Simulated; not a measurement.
# Simulated XPS, UPS and emission spectra of CdH9C3NCl3, part 4 of 5

Wanted: projected DOS of CdH9C3NCl3, weighted into photoemission and X-ray emission spectra, at several levels of theory. Spin–orbit coupling is left out of the bands unless a step names it.

DFT, PBEsol, plane-wave PAW, default files, scalar-relativistic (the session's first sound run).

So far. Step 2 (Self-consistent run, DOS and bands): At the Fermi level the DOS is 14.22 states/eV a cell, and on the broadened curves N 2p holds 55 % of the total there.

**5. Norm-conserving files**

This step: DFT, PBEsol, plane waves, norm-conserving files, scalar-relativistic.

Norm-conserving files need a higher cutoff and test the potentials from another side.

input.yaml reads:

```yaml
crystal:
  lattice:
    - [9.2971199558, 0.0, 0.0]
    - [-4.6485599779, 8.0515420638, 0.0]
    - [0.0, 0.0, 6.826669]
  atoms:
    - { symbol: Cd, position: [0.0, 0.0, 0.5] }
    - { symbol: Cd, position: [0.0, 0.0, 0.0] }
    - { symbol: Cl, position: [0.256587, 0.151859, 0.25] }
    - { symbol: Cl, position: [0.848141, 0.104728, 0.25] }
    - { symbol: Cl, position: [0.895272, 0.743413, 0.25] }
    - { symbol: Cl, position: [0.743413, 0.848141, 0.75] }
    - { symbol: Cl, position: [0.151859, 0.895272, 0.75] }
    - { symbol: Cl, position: [0.104728, 0.256587, 0.75] }
    - { symbol: "N", position: [0.3333333333, 0.6666666667, 0.25] }
    - { symbol: "N", position: [0.6666666667, 0.3333333333, 0.75] }
    - { symbol: C, position: [0.459117, 0.620073, 0.25] }
    - { symbol: C, position: [0.379927, 0.839044, 0.25] }
    - { symbol: C, position: [0.160956, 0.540883, 0.25] }
    - { symbol: C, position: [0.540883, 0.379927, 0.75] }
    - { symbol: C, position: [0.620073, 0.160956, 0.75] }
    - { symbol: C, position: [0.839044, 0.459117, 0.75] }
    - { symbol: H, position: [0.559899, 0.459484, 0.621727] }
    - { symbol: H, position: [0.540516, 0.100415, 0.621727] }
    - { symbol: H, position: [0.899585, 0.440101, 0.621727] }
    - { symbol: H, position: [0.440101, 0.540516, 0.121727] }
    - { symbol: H, position: [0.459484, 0.899585, 0.121727] }
    - { symbol: H, position: [0.100415, 0.559899, 0.121727] }
    - { symbol: H, position: [0.440101, 0.540516, 0.378273] }
    - { symbol: H, position: [0.459484, 0.899585, 0.378273] }
    - { symbol: H, position: [0.100415, 0.559899, 0.378273] }
    - { symbol: H, position: [0.559899, 0.459484, 0.878273] }
    - { symbol: H, position: [0.540516, 0.100415, 0.878273] }
    - { symbol: H, position: [0.899585, 0.440101, 0.878273] }
    - { symbol: H, position: [0.583693, 0.729312, 0.25] }
    - { symbol: H, position: [0.270688, 0.854381, 0.25] }
    - { symbol: H, position: [0.145619, 0.416307, 0.25] }
    - { symbol: H, position: [0.416307, 0.270688, 0.75] }
    - { symbol: H, position: [0.729312, 0.145619, 0.75] }
    - { symbol: H, position: [0.854381, 0.583693, 0.75] }
kpoints:
  mp_grid: { grid: [3, 3, 4] }
  band_path:
    path:
      - [[0.0, 0.0, 0.0], [0.5, 0.0, 0.0], [0.333333, 0.333333, 0.0], [0.0, 0.0, 0.0], [0.0, 0.0, 0.5], [0.5, 0.0, 0.5], [0.333333, 0.333333, 0.5], [0.0, 0.0, 0.5]]
      - [[0.5, 0.0, 0.5], [0.5, 0.0, 0.0]]
      - [[0.333333, 0.333333, 0.5], [0.333333, 0.333333, 0.0]]
    npoints: 6
scf:
  occupations: { method: fermi_dirac, width: 0.05 }
  n_extra_bands: 40
hamiltonian:
  xc: pbesol
  pseudopotentials: { kind: nc }
output:
  forces: true
  stress: true
  dos:
    projected:
      site_lists:
        Cd1: [0, 1]
        Cl3: [2, 3, 4, 5, 6, 7]
        N9: [8, 9]
        C11: [10, 11, 12, 13, 14, 15]
        H17: [16, 17, 18, 19, 20, 21, 22, 23, 24, 25, 26, 27]
        H29: [28, 29, 30, 31, 32, 33]
    de: 0.05
    e_range: [-30, 12]
    nscf_kmesh: { grid: [6, 6, 8] }
  fatbands: true
```

The run is started by

```bash
> dft run input.yaml --threads 4 --pin off --max-ram 8192MiB --backend cpu --events-out ev --progress --plain --runs-dir out
```

Numbers of over 12 decimals in the logs are rounded to 6 here.

Output:

```text
[...]
Crystal: 34 atoms, lattice volume = 511.018 Å³
Basis set: ecut = 1387.780699 eV, 59909 PW (Γ), exchange–correlation on 240×240×180 points (8 copies of the dense FFT grid, shifted against one another)
Bands: 107, of which v1, the nominal top of the filled ones, is band 67 counted from 1 (66 counted from 0)
Symmetry: 12 space group operations
[...]
k-points: 9 of 36
[...]
SCF iter   1: F=—  HF=-14060.000623 eV  |F-HF|=—  |Δ(HF+E_count)|=         —  Δρ=9.66e-2  dr2=5.81e1  ethr=3.10e-3  ⟨swp⟩=7.3  Hψ=5635  notcnv=0  defer=182
[...]
SCF iter  13: F=-14040.971312 eV  HF=-14040.971313 eV  |F-HF|=1.45e-8  |Δ(HF+E_count)|=   5.54e-8  Δρ=1.62e-6  dr2=1.98e-8  ethr=7.46e-11  ⟨swp⟩=17.9  Hψ=8821  notcnv=0
SCF 1 converged in 13 iterations: F = -14040.971312 eV  dr2 = 1.98e-8
[...]
SCF converged after 13 iterations
Free energy (F): -14040.971312 eV
[...]
Internal energy: -14040.863350 eV  (E = F + TS)
E sigma→0 (E₀):  -14040.917331 eV
Entropy (-TS):   -0.107963 eV (-3.175 meV/atom)
Fermi energy:    -0.104958 eV
[...]
--- Forces (eV/Å), atoms counted from 1 ---
  atom   1  Cd     0.00000000     0.00000000     0.00000000
  atom   2  Cd     0.00000000     0.00000000     0.00000000
  atom   3  Cl    -0.29644129    -0.15699997     0.00000000
  atom   4  Cl     0.28418661    -0.17822571    -0.00000000
  atom   5  Cl     0.01225469     0.33522568     0.00000000
  atom   6  Cl     0.29644129     0.15699997    -0.00000000
  atom   7  Cl    -0.28418661     0.17822571     0.00000000
  atom   8  Cl    -0.01225469    -0.33522568    -0.00000000
  atom   9  N      0.00000000    -0.00000000     0.00000000
  atom  10  N      0.00000000     0.00000000    -0.00000000
  atom  11  C     -0.71080953     0.29130589    -0.00000000
  atom  12  C      0.10312646    -0.76123205     0.00000000
  atom  13  C      0.60768306     0.46992617    -0.00000000
  atom  14  C      0.71080953    -0.29130589     0.00000000
  atom  15  C     -0.10312646     0.76123205    -0.00000000
  atom  16  C     -0.60768306    -0.46992617     0.00000000
  atom  17  H     -0.10879026     0.16902223    -0.17492244
  atom  18  H     -0.09198241    -0.17872625    -0.17492244
  atom  19  H      0.20077268     0.00970402    -0.17492244
  atom  20  H      0.10879026    -0.16902223    -0.17492244
  atom  21  H      0.09198241     0.17872625    -0.17492244
  atom  22  H     -0.20077268    -0.00970402    -0.17492244
  atom  23  H      0.10879026    -0.16902223     0.17492244
  atom  24  H      0.09198241     0.17872625     0.17492244
  atom  25  H     -0.20077268    -0.00970402     0.17492244
  atom  26  H     -0.10879026     0.16902223     0.17492244
  atom  27  H     -0.09198241    -0.17872625     0.17492244
  atom  28  H      0.20077268     0.00970402     0.17492244
  atom  29  H      0.10144105     0.10150856    -0.00000000
  atom  30  H     -0.13862952     0.03709625     0.00000000
  atom  31  H      0.03718847    -0.13860481     0.00000000
  atom  32  H     -0.10144105    -0.10150856     0.00000000
  atom  33  H      0.13862952    -0.03709625    -0.00000000
  atom  34  H     -0.03718847     0.13860481    -0.00000000
  max |Σ_I F_I| component: 1.67e-16 eV/Å
--- Stress (GPa, compression-positive) ---
       -1.438506      -0.000000      -0.000000
        0.000000      -1.438506      -0.000000
       -0.000000      -0.000000      -0.886109
  P = ⅓ Tr σ = -1.2544 GPa (-12.544 kbar)
--- Band table (eV; the first three rows and the last of 9) ---
  k-point 0: bands = [... 63 lower, -0.3414, -0.3156, -0.2692, -0.2692, 0.1655, 3.7413, 4.5047, 5.3725, ... 36 higher]
  k-point 1: bands = [... 63 lower, -0.3655, -0.3489, -0.3290, -0.3290, 0.0683, 4.0480, 4.4133, 5.8105, ... 36 higher]
  k-point 2: bands = [... 63 lower, -0.4403, -0.4403, -0.4403, -0.1368, -0.1368, 4.3768, 4.3768, 6.0613, ... 36 higher]
  k-point 8: bands = [... 63 lower, -0.4962, -0.4380, -0.4380, -0.1004, -0.1004, 4.4967, 4.4967, 6.2405, ... 36 higher]
```

Wall time 8.2 min (4 threads of AMD EPYC 7B13 (Zen 3), shared host); peak memory 6.7 GiB.

This step gave:

```
free energy                                    : -14040.9713 eV
energy at zero smearing                        : -14040.9173 eV
smearing term TS                               : 0.1080 eV
Fermi energy                                   : -0.1050 eV
pressure                                       : -1.254 GPa
share of occupied states in no projected shell : 0.0098 of the occupied states in the window
DOS at the Fermi level                         : 14.24 states/eV/cell
```

The electronic bands at the labelled points (eV, zero at the Fermi level; # counts the bands kept):

| point | #44 | #45 | #46 | #47 | #48 | #49 | #50 | #51 |
| --- | --- | --- | --- | --- | --- | --- | --- | --- |
| Γ | -0.24 | -0.21 | -0.16 | -0.16 | 0.27 | 3.85 | 4.61 | 5.48 |
| halfway | -0.23 | -0.21 | -0.19 | -0.17 | 0.20 | 4.01 | 4.59 | 5.55 |
| M | -0.22 | -0.22 | -0.17 | -0.11 | 0.09 | 4.21 | 4.58 | 5.36 |
| halfway | -0.22 | -0.21 | -0.18 | -0.08 | 0.06 | 4.23 | 4.57 | 5.40 |
| K | -0.22 | -0.20 | -0.20 | -0.01 | -0.01 | 4.26 | 4.57 | 5.51 |
| halfway | -0.22 | -0.21 | -0.20 | -0.17 | 0.18 | 4.05 | 4.59 | 5.59 |
| Γ | -0.24 | -0.21 | -0.16 | -0.16 | 0.27 | 3.85 | 4.61 | 5.48 |
| halfway | -0.26 | -0.24 | -0.22 | -0.22 | 0.17 | 4.15 | 4.52 | 5.92 |
| A | -0.34 | -0.34 | -0.34 | -0.03 | -0.03 | 4.48 | 4.48 | 6.17 |
| halfway | -0.37 | -0.33 | -0.33 | -0.01 | -0.01 | 4.53 | 4.53 | 6.27 |
| L | -0.39 | -0.33 | -0.33 | 0.00 | 0.00 | 4.59 | 4.59 | 6.34 |
| halfway | -0.39 | -0.33 | -0.33 | 0.00 | 0.00 | 4.59 | 4.59 | 6.34 |
| H | -0.39 | -0.33 | -0.33 | 0.00 | 0.00 | 4.60 | 4.60 | 6.34 |
| halfway | -0.38 | -0.33 | -0.33 | -0.01 | -0.01 | 4.55 | 4.55 | 6.30 |
| A | -0.34 | -0.34 | -0.34 | -0.03 | -0.03 | 4.48 | 4.48 | 6.17 |
| jump to L | -0.39 | -0.33 | -0.33 | 0.00 | 0.00 | 4.59 | 4.59 | 6.34 |
| halfway | -0.27 | -0.26 | -0.23 | -0.05 | 0.04 | 4.38 | 4.60 | 5.68 |
| M | -0.22 | -0.22 | -0.17 | -0.11 | 0.09 | 4.21 | 4.58 | 5.36 |
| jump to H | -0.39 | -0.33 | -0.33 | 0.00 | 0.00 | 4.60 | 4.60 | 6.34 |
| halfway | -0.27 | -0.26 | -0.26 | 0.00 | 0.00 | 4.41 | 4.61 | 5.76 |
| K | -0.22 | -0.20 | -0.20 | -0.01 | -0.01 | 4.26 | 4.57 | 5.51 |

Of the projections kept (Cd s, Cd d, Cl p, N s, N p, C s, C p, H s, not projected), the largest for each band there; the rest of the weight can lie on other orbitals:

| point | #44 | #45 | #46 | #47 | #48 | #49 | #50 | #51 |
| --- | --- | --- | --- | --- | --- | --- | --- | --- |
| Γ | Cl p 0.95 | Cl p 0.99 | Cl p 0.94 | Cl p 0.94 | N p 0.62 | Cd s 0.44 | Cd s 0.64 | not projected 0.57 |
| M | Cl p 0.96 | Cl p 0.97 | Cl p 0.95 | N p 0.61 | N p 0.58 | Cd s 0.55 | Cd s 0.63 | not projected 0.37 |
| K | Cl p 0.99 | Cl p 0.94 | Cl p 0.94 | N p 0.57 | N p 0.57 | Cd s 0.57 | Cd s 0.63 | not projected 0.39 |
| Γ | Cl p 0.95 | Cl p 0.99 | Cl p 0.94 | Cl p 0.94 | N p 0.62 | Cd s 0.44 | Cd s 0.64 | not projected 0.57 |
| A | Cl p 0.94 | Cl p 0.94 | Cl p 0.94 | N p 0.61 | N p 0.61 | Cd s 0.57 | Cd s 0.57 | not projected 0.39 |
| L | Cl p 0.99 | Cl p 0.94 | Cl p 0.94 | N p 0.53 | N p 0.53 | Cd s 0.60 | Cd s 0.60 | not projected 0.33 |

The two runs compared:

| quantity | this run | base run | difference |
| --- | --- | --- | --- |
| DOS at the Fermi level (states/eV/cell) | 14.245 | 14.216 | 0.0294 |

Of the bands kept, 2 cross the Fermi level on this path.

[end of part 4 of 5]

[Logs are printed without paths, hosts, clocks, repeated set-up lines and the standing remarks that a program may print on its own settings, such as how far it seeks lower states.]

[Hosts, paths, dates, database ids (printed as entryN), source tags and the programs' standing remarks are cut or masked in the printed files.]

[Maps of the electrostatic potential energy from the program leave out the sawtooth potential of an applied field or a dipole correction, so their vacuum need not be flat; work functions include it.]

[Peak lists hold at most the 14 tallest peaks of each spectrum; further lines can be left out.]
